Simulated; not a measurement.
# YZn (Fm-3m): following an unstable mode, part 2 of 3

Aim: this structure of YZn (Fm-3m) is to be tested for unstable modes, and one is followed downhill.

DFT PBEsol, scalar-relativistic, plane waves, PAW; PAW set soft_1.

So far, highest frequency on the path or at a solved wavevector (cm⁻¹): step 2 (response at finite wavevector) 175. Also lowest frequency on the path (cm⁻¹): step 2 -70.5.

### 6. Relaxing from the distorted cell

Starting from the lowest point found, all atoms and the cell are let go, so that strain and other modes of the same symmetry can join in.

The input, input.yaml:

```yaml
crystal:
  lattice:
    - [0.0, 0.0, -5.8298266502]
    - [5.8298266502, 0.0, 0.0]
    - [2.9149133251, -5.8298266502, -2.9149133251]
  atoms:
    - { symbol: "Y", position: [0.8195140529, 0.25, 0.5] }
    - { symbol: "Y", position: [0.1804859471, 0.75, 0.5] }
    - { symbol: "Y", position: [0.4304859471, 0.5, 0.0] }
    - { symbol: "Y", position: [0.0695140529, 0.0, 0.0] }
    - { symbol: Zn, position: [0.5771892591, 0.0, 0.0] }
    - { symbol: Zn, position: [-0.0771892591, 0.5, 0.0] }
    - { symbol: Zn, position: [0.3271892591, 0.25, 0.5] }
    - { symbol: Zn, position: [0.6728107409, 0.75, 0.5] }
kpoints:
  mp_grid: { grid: [8, 8, 8] }
hamiltonian:
  xc: pbesol
  pseudopotentials: { kind: paw, paw: { folder: soft_1 }, xc_functional: pbe }
scf:
  occupations: { method: methfessel_paxton, width: 0.2 }
output:
  forces: true
  stress: true
  eigenvalues: true
relax:
  adjacent_minimum: "off"
  f_tol: 0.002
  max_steps: 120
  cell: { stress_tol: 0.03 }
```

Run with:

```console
$ dft run input.yaml --threads 4 --pin off --max-ram 10240MiB --backend cpu --events-out ev --progress --plain --runs-dir out
```

Numbers of over 12 decimals in the logs are rounded to 6 here.

Output:

```text
[...]
Crystal: 8 atoms, lattice volume = 198.138 Å³
Basis set: ecut = 420 eV, 3827 PW (Γ), exchange–correlation on 80×80×96 points (8 copies of the dense FFT grid, shifted against one another)
Bands: 56, of which v1, the nominal top of the filled ones, is band 46 counted from 1 (45 counted from 0)
Symmetry: 8 space group operations
[...]
k-points: 95 of 512
[...]
SCF iter   1: F=—  HF=-28308.287760 eV  |F-HF|=—  |Δ(HF+E_count)|=         —  Δρ=8.94e-2  dr2=1.52e1  ethr=3.10e-3  ⟨swp⟩=5.7  Hψ=20771  notcnv=0
[...]
SCF iter   9: F=-28304.785399 eV  HF=-28304.785399 eV  |F-HF|=3.30e-8  |Δ(HF+E_count)|=   1.65e-7  S|Δr|=    0.00e0  Δρ=4.87e-6  dr2=4.16e-8  ethr=1.09e-10  ⟨swp⟩=12.2  Hψ=24292  notcnv=0
SCF 1 converged in 9 iterations: F = -28304.785399 eV  dr2 = 4.16e-8
[...]
relax step   1: F+E_penalty+E_count = -28304.78539871 eV  Δ(F+E_penalty+E_count) = +0.000e0 eV  max|allowed force component| = 3.242e-1 eV/Å  Δτ_max = 0.0000 Å  P = -1.885 GPa  Ω = 198.138 Å³  (9 SCF iters, dr2 threshold 1.00e-7 eV, accepted)
Crystal: 8 atoms, lattice volume = 187.814 Å³
Basis set: ecut = 420 eV, 3663 PW (Γ), exchange–correlation on 80×80×96 points (8 copies of the dense FFT grid, shifted against one another)
[...]
iter 1 solved again at ethr=1.60e-4 eV; its pass at ethr=3.10e-3 eV (dr2=1.47e-1 eV) is discarded
[...]
SCF iter   7: F=-28305.155342 eV  HF=-28305.155343 eV  |F-HF|=1.59e-7  |Δ(HF+E_count)|=   1.38e-6  S|Δr|=    0.00e0  Δρ=1.63e-5  dr2=5.64e-7  ethr=8.70e-10  ⟨swp⟩=9.3  Hψ=28097  notcnv=0
SCF 2 converged in 7 iterations: F = -28305.155342 eV  dr2 = 5.64e-7
relax step   2: F+E_penalty+E_count = -28305.15534243 eV  Δ(F+E_penalty+E_count) = -3.699e-1 eV  max|allowed force component| = 3.328e-1 eV/Å  Δτ_max = 0.0761 Å  P = +0.341 GPa  Ω = 187.814 Å³  energy of the carried Pulay correction = +1.835e-3 eV  (7 SCF iters, dr2 threshold 8.00e-7 eV, accepted)
Crystal: 8 atoms, lattice volume = 181.730 Å³
Basis set: ecut = 420 eV, 3549 PW (Γ), exchange–correlation on 80×80×96 points (8 copies of the dense FFT grid, shifted against one another)
[...]
SCF iter   8: F=-28305.475674 eV  HF=-28305.475674 eV  |F-HF|=7.62e-9  |Δ(HF+E_count)|=   2.16e-6  S|Δr|=    0.00e0  Δρ=1.64e-5  dr2=2.84e-7  ethr=8.70e-10  ⟨swp⟩=10.5  Hψ=32972  notcnv=0
SCF 3 converged in 8 iterations: F = -28305.475674 eV  dr2 = 2.84e-7
[...]
relax step   3: F+E_penalty+E_count = -28305.47567448 eV  Δ(F+E_penalty+E_count) = -3.203e-1 eV  max|allowed force component| = 2.164e-1 eV/Å  Δτ_max = 0.1949 Å  P = +0.346 GPa  Ω = 181.730 Å³  energy of the carried Pulay correction = +2.963e-3 eV  (8 SCF iters, dr2 threshold 8.00e-7 eV, accepted)
[... from here on, the SCF cycles and remarks between the steps are left out ...]
relax step   4: F+E_penalty+E_count = -28305.59931416 eV  Δ(F+E_penalty+E_count) = -1.236e-1 eV  max|allowed force component| = 1.495e-1 eV/Å  Δτ_max = 0.1951 Å  P = +0.314 GPa  Ω = 178.745 Å³  energy of the carried Pulay correction = +3.530e-3 eV  (9 SCF iters, dr2 threshold 8.00e-7 eV, accepted)
relax step   5: F+E_penalty+E_count = -28305.61486406 eV  Δ(F+E_penalty+E_count) = -1.555e-2 eV  max|allowed force component| = 1.064e-1 eV/Å  Δτ_max = 0.0865 Å  P = -0.581 GPa  Ω = 182.778 Å³  energy of the carried Pulay correction = +2.766e-3 eV  (8 SCF iters, dr2 threshold 8.00e-7 eV, accepted)
relax step   6: F+E_penalty+E_count = -28305.62974895 eV  Δ(F+E_penalty+E_count) = -1.488e-2 eV  max|allowed force component| = 1.038e-1 eV/Å  Δτ_max = 0.0510 Å  P = -0.362 GPa  Ω = 181.317 Å³  energy of the carried Pulay correction = +3.041e-3 eV  (8 SCF iters, dr2 threshold 8.00e-7 eV, accepted)
relax step   7: F+E_penalty+E_count = -28305.63827577 eV  Δ(F+E_penalty+E_count) = -8.527e-3 eV  max|allowed force component| = 2.174e-2 eV/Å  Δτ_max = 0.0246 Å  P = +0.070 GPa  Ω = 179.253 Å³  energy of the carried Pulay correction = +3.433e-3 eV  (8 SCF iters, dr2 threshold 6.74e-7 eV, accepted)
relax step   8: F+E_penalty+E_count = -28305.63851286 eV  Δ(F+E_penalty+E_count) = -2.371e-4 eV  max|allowed force component| = 2.604e-2 eV/Å  Δτ_max = 0.0181 Å  P = -0.048 GPa  Ω = 179.748 Å³  energy of the carried Pulay correction = +3.339e-3 eV  (8 SCF iters, dr2 threshold 8.01e-8 eV, accepted)
relax step   9: F+E_penalty+E_count = -28305.63899130 eV  Δ(F+E_penalty+E_count) = -4.784e-4 eV  max|allowed force component| = 5.690e-3 eV/Å  Δτ_max = 0.0051 Å  P = +0.011 GPa  Ω = 179.616 Å³  energy of the carried Pulay correction = +3.364e-3 eV  (6 SCF iters, dr2 threshold 1.25e-7 eV, accepted)
relax step  10: F+E_penalty+E_count = -28305.63901106 eV  Δ(F+E_penalty+E_count) = -1.976e-5 eV  max|allowed force component| = 2.651e-4 eV/Å  Δτ_max = 0.0019 Å  P = -0.001 GPa  Ω = 179.630 Å³  energy of the carried Pulay correction = +3.361e-3 eV  (7 SCF iters, dr2 threshold 2.74e-9 eV, accepted)
Basis set: ecut = 420 eV, 3541 PW (Γ), exchange–correlation on 90×72×96 points (8 copies of the dense FFT grid, shifted against one another)
[...]
SCF iter   7: F=-28305.636210 eV  HF=-28305.636210 eV  |F-HF|=7.28e-12  |Δ(HF+E_count)|=  2.91e-11  S|Δr|=    0.00e0  Δρ=6.26e-8  dr2=5.81e-12  ethr=1.00e-12  ⟨swp⟩=4.6  Hψ=26086  notcnv=0
SCF 11 converged in 7 iterations: F = -28305.636210 eV  dr2 = 5.81e-12
relax step  11: F+E_penalty+E_count = -28305.63620992 eV  Δ(F+E_penalty+E_count) = +2.801e-3 eV  max|allowed force component| = 2.989e-4 eV/Å  Δτ_max = 0.0000 Å  P = -0.008 GPa  Ω = 179.630 Å³  stress off target by 1.78e-2 GPa  SCF on the basis re-selected at this cell (its energy is not comparable with the rows above)  (7 SCF iters)
basis re-selected at this cell: Δ(F+E_penalty+E_count) = +2.801e-3 eV, ΔP = -0.007 GPa vs the last step (what re-selecting the basis moved, of the pressure what is left beyond the Pulay correction that the steps carried, after the strain that the cell walked since its last selection, with what the two solves' SCF thresholds leave and, on support functions, any second-order correction that the steps lacked; it is no measure of the basis error at this ecutwfc). The dense FFT grid was sized anew with the basis: this SCF ran on 45×36×48 points, the steps before it on 40×40×48, so part of this shift can come from that change (see relax.cell in the input reference). [rest of the remark cut]
SCF converged after 7 iterations
[...]
Free energy (F): -28305.636210 eV
[...]
Internal energy: -28305.640576 eV  (E = F + TS)
E sigma→0 (E₀):  -28305.637302 eV
Entropy (-TS):   0.004366 eV (0.546 meV/atom)
Fermi energy:    10.468196 eV
Step filling:    the computed levels leave a gap of 0.0113 eV = 0.1 smearing widths at the electron count; against every level under it full and every level over it empty, smearing changes F+E_penalty+E_count by +1.415 meV and its σ→0 estimate by +0.323 meV
[...]
--- Forces (eV/Å), atoms counted from 1 ---
  atom   1  Y      0.00000000     0.00029891     0.00027772
  atom   2  Y      0.00000000     0.00029891    -0.00027772
  atom   3  Y      0.00000000    -0.00029891    -0.00027772
  atom   4  Y      0.00000000    -0.00029891     0.00027772
  atom   5  Zn     0.00000000    -0.00014794     0.00029715
  atom   6  Zn     0.00000000    -0.00014794    -0.00029715
  atom   7  Zn     0.00000000     0.00014794     0.00029715
  atom   8  Zn     0.00000000     0.00014794    -0.00029715
  max |Σ_I F_I| component: 1.65e-17 eV/Å
--- Stress (GPa, compression-positive) ---
       -0.017782       0.000000       0.000000
        0.000000      -0.009695       0.000000
        0.000000       0.000000       0.004193
  P = ⅓ Tr σ = -0.0078 GPa (-0.078 kbar)
--- Band table (eV; the first three rows and the last of 95) ---
  k-point 0: bands = [... 42 lower, 9.6196, 9.8219, 10.1785, 10.3018, 10.7236, 10.7303, 11.7052, 12.0042, ... 6 higher]
  k-point 1: bands = [... 42 lower, 9.4071, 9.8854, 10.2098, 10.3332, 10.7281, 10.9464, 11.6762, 12.0074, ... 6 higher]
  k-point 2: bands = [... 42 lower, 9.0543, 9.9853, 10.0561, 10.5930, 10.6968, 11.2517, 11.4922, 11.6729, ... 6 higher]
  k-point 94: bands = [... 42 lower, 9.0845, 9.0845, 10.1514, 10.1514, 10.9531, 10.9531, 11.3580, 11.3580, ... 6 higher]
--- Relaxed structure (10 steps of the walk, 10 accepted, 1 SCFs on fresh bases) ---
  F+E_penalty+E_count = -28305.63620992 eV   max|allowed force component| = 2.989e-4 eV/Å   (the final SCF, on the basis selected at the relaxed cell)
  cell:  # Å, volume = 179.6302 Å³
    - [0.0, 0.0, -6.245358]
    - [5.152228, 0.0, 0.0]
    - [2.576114, -5.582478, -3.122679]
  atoms:
    - { symbol: Y, position: [0.817285, 0.234759, 0.530482] }
    - { symbol: Y, position: [0.152233, 0.734759, 0.530482] }
    - { symbol: Y, position: [0.432715, 0.515241, -0.030482] }
    - { symbol: Y, position: [0.097767, 0.015241, -0.030482] }
    - { symbol: Zn, position: [0.597702, -0.026402, 0.052805] }
    - { symbol: Zn, position: [-0.150507, 0.473598, 0.052805] }
    - { symbol: Zn, position: [0.400507, 0.276402, 0.447195] }
    - { symbol: Zn, position: [0.652298, 0.776402, 0.447195] }
```

Run time: 3.8 min. Hardware: 4 threads of Arm Neoverse V1, shared host; peak memory 1.1 GiB.

The steps of the relaxation:

| step | energy less that of the first step (eV) | largest force component (eV/Å) | pressure (GPa) | volume (Å³) |
| --- | --- | --- | --- | --- |
| 1 | 0.0000 | 0.3242 | -1.89 | 198.14 |
| 2 | -0.3699 | 0.3328 | 0.34 | 187.81 |
| 3 | -0.6903 | 0.2164 | 0.35 | 181.73 |
| 4 | -0.8139 | 0.1495 | 0.31 | 178.75 |
| 5 | -0.8295 | 0.1064 | -0.58 | 182.78 |
| 6 | -0.8443 | 0.1038 | -0.36 | 181.32 |
| 7 | -0.8529 | 0.0217 | 0.07 | 179.25 |
| 8 | -0.8531 | 0.0260 | -0.05 | 179.75 |
| 9 | -0.8536 | 0.0057 | 0.01 | 179.62 |
| 10 | -0.8536 | 0.0003 | 0.00 | 179.63 |
| 11* | -0.8508 | 0.0003 | -0.01 | 179.63 |

Relaxation steps marked * repeat the geometry before them on a plane-wave basis chosen anew for their cell, so energy and pressure can jump there.

The run keeps the 8 symmetry operations that it works with, so distortions that break them were not tested.

| conventional cell, symmetrised | before | after | change |
| --- | --- | --- | --- |
| a (Å) | 5.830 | 6.245 | +7.1 % |
| b (Å) | 11.660 | 11.165 | -4.2 % |
| c (Å) | 5.830 | 5.152 | -11.6 % |
| volume (Å³/atom) | 24.77 | 22.45 | -9.3 % |

The atoms that moved most (Å, as changes of fractional coordinates times the final cell):

| atom | dx | dy | dz | length |
| --- | --- | --- | --- | --- |
| Zn6 | 0.000 | -0.295 | 0.293 | 0.416 |
| Zn5 | 0.000 | -0.295 | -0.293 | 0.416 |
| Zn8 | 0.000 | 0.295 | 0.293 | 0.416 |
| Zn7 | 0.000 | 0.295 | -0.293 | 0.416 |
| Y1 | 0.000 | -0.170 | -0.081 | 0.189 |
| Y3 | 0.000 | 0.170 | 0.081 | 0.189 |
| Y4 | 0.000 | 0.170 | -0.081 | 0.189 |
| Y2 | 0.000 | -0.170 | 0.081 | 0.189 |

The relaxed structure:

```xyz
8
Lattice="0.0000 0.0000 -6.2454 5.1522 0.0000 0.0000 2.5761 -5.5825 -3.1227" Properties=species:S:1:pos:R:3 pbc="T T T"
Y     2.5761   -2.9614   -6.7608
Y     5.1522   -2.9614   -2.6073
Y     2.5761    0.1702   -2.6073
Y     0.0000    0.1702   -0.5154
Zn    0.0000   -0.2948   -3.8978
Zn    2.5761   -0.2948    0.7751
Zn    2.5761   -2.4965   -3.8978
Zn    5.1522   -2.4965   -5.4703
```

This step gave:

| Item | Value |
| --- | --- |
| pressure | -0.007761 GPa |
| volume per atom | 22.45 Å³ |

The distorted start has space group Ibam; the relaxation ends in Ibam.

### 7. The new phase in its own primitive cell

The relaxed structure is symmetrised, reduced to its primitive cell and relaxed tightly, as its phonons need.

The input, input.yaml:

```yaml
crystal:
  lattice:
    - [-3.1226788105, 5.582477574, 2.5761137567]
    - [3.1226788105, -5.582477574, 2.5761137567]
    - [3.1226788105, 5.582477574, -2.5761137567]
  atoms:
    - { symbol: "Y", position: [0.8597589643, 0.167474417, 0.0272333813] }
    - { symbol: "Y", position: [0.3597589643, 0.332525583, 0.6922845473] }
    - { symbol: "Y", position: [0.1402410357, 0.832525583, 0.9727666187] }
    - { symbol: "Y", position: [0.6402410357, 0.667474417, 0.3077154527] }
    - { symbol: Zn, position: [0.5985975436, 0.1258954784, 0.724493022] }
    - { symbol: Zn, position: [0.0985975436, 0.3741045216, 0.4727020652] }
    - { symbol: Zn, position: [0.9014024564, 0.6258954784, 0.5272979348] }
    - { symbol: Zn, position: [0.4014024564, 0.8741045216, 0.275506978] }
kpoints:
  mp_grid: { grid: [10, 10, 10] }
hamiltonian:
  xc: pbesol
  pseudopotentials: { kind: paw, paw: { folder: soft_1 }, xc_functional: pbe }
scf:
  occupations: { method: methfessel_paxton, width: 0.2 }
output:
  forces: true
  stress: true
  eigenvalues: true
relax:
  adjacent_minimum: "off"
  f_tol: 0.001
  max_steps: 60
  cell: { stress_tol: 0.01 }
```

Output:

```text
[...]
Crystal: 8 atoms, lattice volume = 179.630 Å³
Basis set: ecut = 420 eV, 3541 PW (Γ), exchange–correlation on 96×96×96 points (8 copies of the dense FFT grid, shifted against one another)
Bands: 56, of which v1, the nominal top of the filled ones, is band 46 counted from 1 (45 counted from 0)
Symmetry: 8 space group operations
[...]
k-points: 171 of 1000
[...]
atoms:
    - { symbol: Y, position: [0.859769, 0.167450, 0.027219] }
    - { symbol: Y, position: [0.359769, 0.332550, 0.692319] }
    - { symbol: Y, position: [0.140231, 0.832550, 0.972781] }
    - { symbol: Y, position: [0.640231, 0.667450, 0.307681] }
    - { symbol: Zn, position: [0.598534, 0.125871, 0.724405] }
    - { symbol: Zn, position: [0.098534, 0.374129, 0.472663] }
    - { symbol: Zn, position: [0.901466, 0.625871, 0.527337] }
    - { symbol: Zn, position: [0.401466, 0.874129, 0.275595] }
[key lines of the parts left out:]
SCF converged after 5 iterations
Free energy (F): -28305.636668 eV
Fermi energy:    10.467050 eV
P = ⅓ Tr σ = 0.0020 GPa (0.020 kbar)
```

Wall time 1.9 min (4 threads); peak memory 1.5 GiB; 7.6 min of CPU time.

Little changed from the start: no atom moved by 0.005 Å and no cell edge by 0.1 %.

This step gave:

| Property | Result |
| --- | --- |
| pressure | 0.002000 GPa |

The largest force component left is 0.19 meV/Å and the pressure is 0.002 GPa, within the tolerances set. The cell now holds 22.45 Å³/atom.

(Part 2 of 3 ends here.)

[Logs are printed without paths, hosts, clocks, repeated set-up lines and the standing remarks that a program may print on its own settings, such as how far it seeks lower states.]

[Hosts, paths, dates, database ids (printed as entryN), source tags and the programs' standing remarks are cut or masked in the printed files.]
